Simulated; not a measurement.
# Site preference of Si in place of Al in glassy 76Al2O3-24P2O5 (mol %) (137 atoms): runs compared

At which site of glassy 76Al2O3-24P2O5 (mol %) (137 atoms) does Si in place of Al cost least, and what about the site decides it?

Computed with an electronic-structure code: Kohn-Sham DFT, PBE, PAW (set soft_2), plane waves.

### Step 1. The cell as built

The cell holds 137 atoms: 38 Al, 12 P and 87 O. Cell: a = 11.638 Å, b = 11.638 Å, c = 11.638 Å, α = 90.0°, β = 90.0°, γ = 90.0°. 137 atoms (38 Al, 12 P, 87 O) placed at random at 2.77 g/cm³, melted at 4000 K for 10 ps at fixed volume with the Morse and Coulomb pair potential with partial charges (Pedone, Malavasi, Menziani, Cormack and Segre, J. Phys. Chem. B 110, 11780 (2006)). Quenched from 4000 K to 300 K at 50 K/ps and fixed volume, held 10 ps at zero pressure.

Limits known from the start: The quench rate of 50 K/ps is many orders above laboratory rates, so the cell is likely richer in defects and strain than a real sample. The network of bonds at the start is that of the classical potential that made the cell, and needn't be the one that DFT or experiment would give. Only the Γ point is sampled, in a cell whose shortest periodic width is 12 Å.

### Step 2. The reference run

The reference is a single point at the end of the relaxation.

Every defect cell starts from the geometry of this run and is relaxed in the fixed cell.

Its input, with most atom lines left out:

```yaml
crystal:
  lattice:
    - [11.63754, 0.0, 0.0]
    - [0.0, 11.63754, 0.0]
    - [0.0, 0.0, 11.63754]
  atoms:
    - { symbol: Al, position: [0.6855, 0.10193, 0.42801] }
    - { symbol: Al, position: [0.88152, 0.00754, 0.5714] }
    - { symbol: Al, position: [0.09422, 0.39791, 0.34351] }
    - { symbol: Al, position: [0.61357, 0.33205, 0.54764] }
    - { symbol: Al, position: [0.83295, 0.4832, 0.57895] }
    - { symbol: Al, position: [0.10637, 0.07989, 0.14262] }
    - { symbol: Al, position: [0.09075, 0.04643, 0.7108] }
    [... atom lines 8 to 137 left out ...]
kpoints:
  mp_grid: { grid: [1, 1, 1] }
hamiltonian:
  xc: pbe
scf:
  occupations: { method: fixed }
output:
  forces: true
  stress: true
  populations: true
  dos:
    method: { smearing: { sigma: 0.1 } }
    de: 0.1
    projected: { site_lists: { Al: [Al], O: [O], P: [P] } }
  eigenvalues: true
  write_density: true
  write_potential: true
  volumetric_format: npy
```

| Property | Result |
| --- | --- |
| free energy per atom | -576.6973 eV/atom |
| r.m.s. force component | 0.00787 eV/Å |
| pressure | 4.478 GPa |

Filled and empty levels are parted by 4.11 eV (at Γ alone); a semilocal functional tends to put such gaps too low. In a disordered cell it changes from sample to sample, and tail or defect levels can set it.

### Step 3. The runs

Each row is one run, on 4 threads of Arm Neoverse V2, shared host. The free energy is the program's total, comparable only between runs with the same functional, potentials and atoms.

| run | atoms | outcome | ionic steps, all passes | free energy (eV) | time | host memory (GiB) |
| --- | --- | --- | --- | --- | --- | --- |
| Single point at the start | 137 | converged | - | -78997.924 | 16 s | 2.0 |
| Relaxation | 137 | converged | 10 | -79007.526 | 2.1 min | 2.0 |
| Single point at the relaxed geometry | 137 | converged | - | -79007.526 | 35 s | 2.3 |
| Si on a site of Al, site Al9 | 137 | converged | 11 | -79102.403 | 11 min | 4.0 |
| Si on a site of Al, site Al28 | 137 | converged | 11 | -79102.614 | 11 min | 4.0 |
| Si on a site of Al, site Al3 | 137 | converged | 18 | -79103.387 | 18 min | 4.0 |
| Si on a site of Al, site Al31 | 137 | converged | 12 | -79102.205 | 9.6 min | 3.9 |
| Si on a site of Al, site Al30 | 137 | converged | 22 | -79102.221 | 21 min | 4.0 |
| Si on a site of Al, site Al14 | 137 | converged | 16 | -79103.525 | 15 min | 4.0 |

In some runs the program notes that starting moments were not kept.

Local excerpt of 11 atoms (numbers count through the whole input) about site Al14, the cheapest one, after relaxation; x, y, z are measured from there.

| atom | x | y | z | distance (Å) | bonds |
| --- | --- | --- | --- | --- | --- |
| Si14 | 0.03 | -0.02 | -0.08 | 0.09 | 4 |
| O134 | -0.63 | -0.48 | 1.30 | 1.52 | 2 |
| O117 | -0.96 | 0.91 | -0.99 | 1.65 | 3 |
| O97 | 1.31 | 1.03 | 0.17 | 1.67 | 3 |
| O129 | 0.27 | -1.33 | -1.08 | 1.73 | 4 |
| Al28 | -0.17 | -0.16 | -2.78 | 2.79 | 6 |
| Al13 | -1.51 | -1.96 | 1.50 | 2.90 | 4 |
| O64 | 1.41 | 0.68 | -2.50 | 2.95 | 3 |
| Al6 | 1.11 | 2.39 | 1.37 | 2.97 | 4 |
| Al27 | -2.44 | 1.77 | -0.68 | 3.09 | 4 |
| Al23 | 2.26 | 1.67 | -1.32 | 3.10 | 4 |

The column of bonds counts only the pairs O-Al within 2.38 Å, O-P within 2.02 Å, O-Si within 2.08 Å; other neighbours, such as metal atoms beside each other in a compound, aren't counted, and periodic images can show an atom twice.

### Step 4. The sites compared

All these cells hold the same atoms, so their energies can be compared with no chemical potential.

| site | neighbours | mean distance (Å) | atoms within 6 Å | energy over the best site (eV) | before relaxation (eV) | gain on relaxing (eV) | moment (μB) |
| --- | --- | --- | --- | --- | --- | --- | --- |
| Al14 | O4 | 1.75 | 79 | 0.00 | 0.00 | 0.97 | 0.0 |
| Al3 | O4 | 1.76 | 75 | 0.14 | 0.43 | 1.27 | 0.0 |
| Al28 | O6 | 1.91 | 75 | 0.91 | 0.78 | 0.84 | 0.7 |
| Al9 | O4 | 1.78 | 77 | 1.12 | 1.05 | 0.91 | 0.0 |
| Al30 | O5 | 1.88 | 73 | 1.30 | 1.20 | 0.87 | 0.0 |
| Al31 | O4 | 1.81 | 78 | 1.32 | 1.00 | 0.65 | 1.0 |

Neighbours are those of the relaxed host within 2.27 Å (O-Al); other pairs aren't counted.

### Step 5. Findings

The cheapest site is Al14 (4 neighbours, O4); the dearest, Al31 (4 neighbours, O4), costs 1.3 eV more. By coordination the energies over the best site are 0.00 to 1.32 eV with 4 neighbours, 1.30 eV with 5 neighbours and 0.91 eV with 6 neighbours. Relaxation gains 0.65 to 1.3 eV and leaves the best site the same.

**Limits.** Defects are neutral and interact with their images. The reference ran with fixed occupations, but 6 of the 6 defect cells with fermi-dirac smearing of 0.025 eV, spin polarised. In a disordered cell the relaxation can also rearrange atoms far from the site. In the spin-polarised runs the search for a state of lower energy was switched off. Only 6 of the 38 Al sites were tried; unless symmetry makes the others alike to these, a cheaper one may exist. A local or semilocal functional tends to spread out the unpaired spin of such defects. Sites that ended on different moments differ in electronic state too. The pressure of 4.5 GPa shows the cell to be compressed for this functional.

The DFT runs together took 89 min of wall time.

[Logs are printed without paths, hosts, clocks, repeated set-up lines and the standing remarks that a program may print on its own settings, such as how far it seeks lower states.]

[Hosts, paths, dates, database ids (printed as entryN), source tags and the programs' standing remarks are cut or masked in the printed files.]
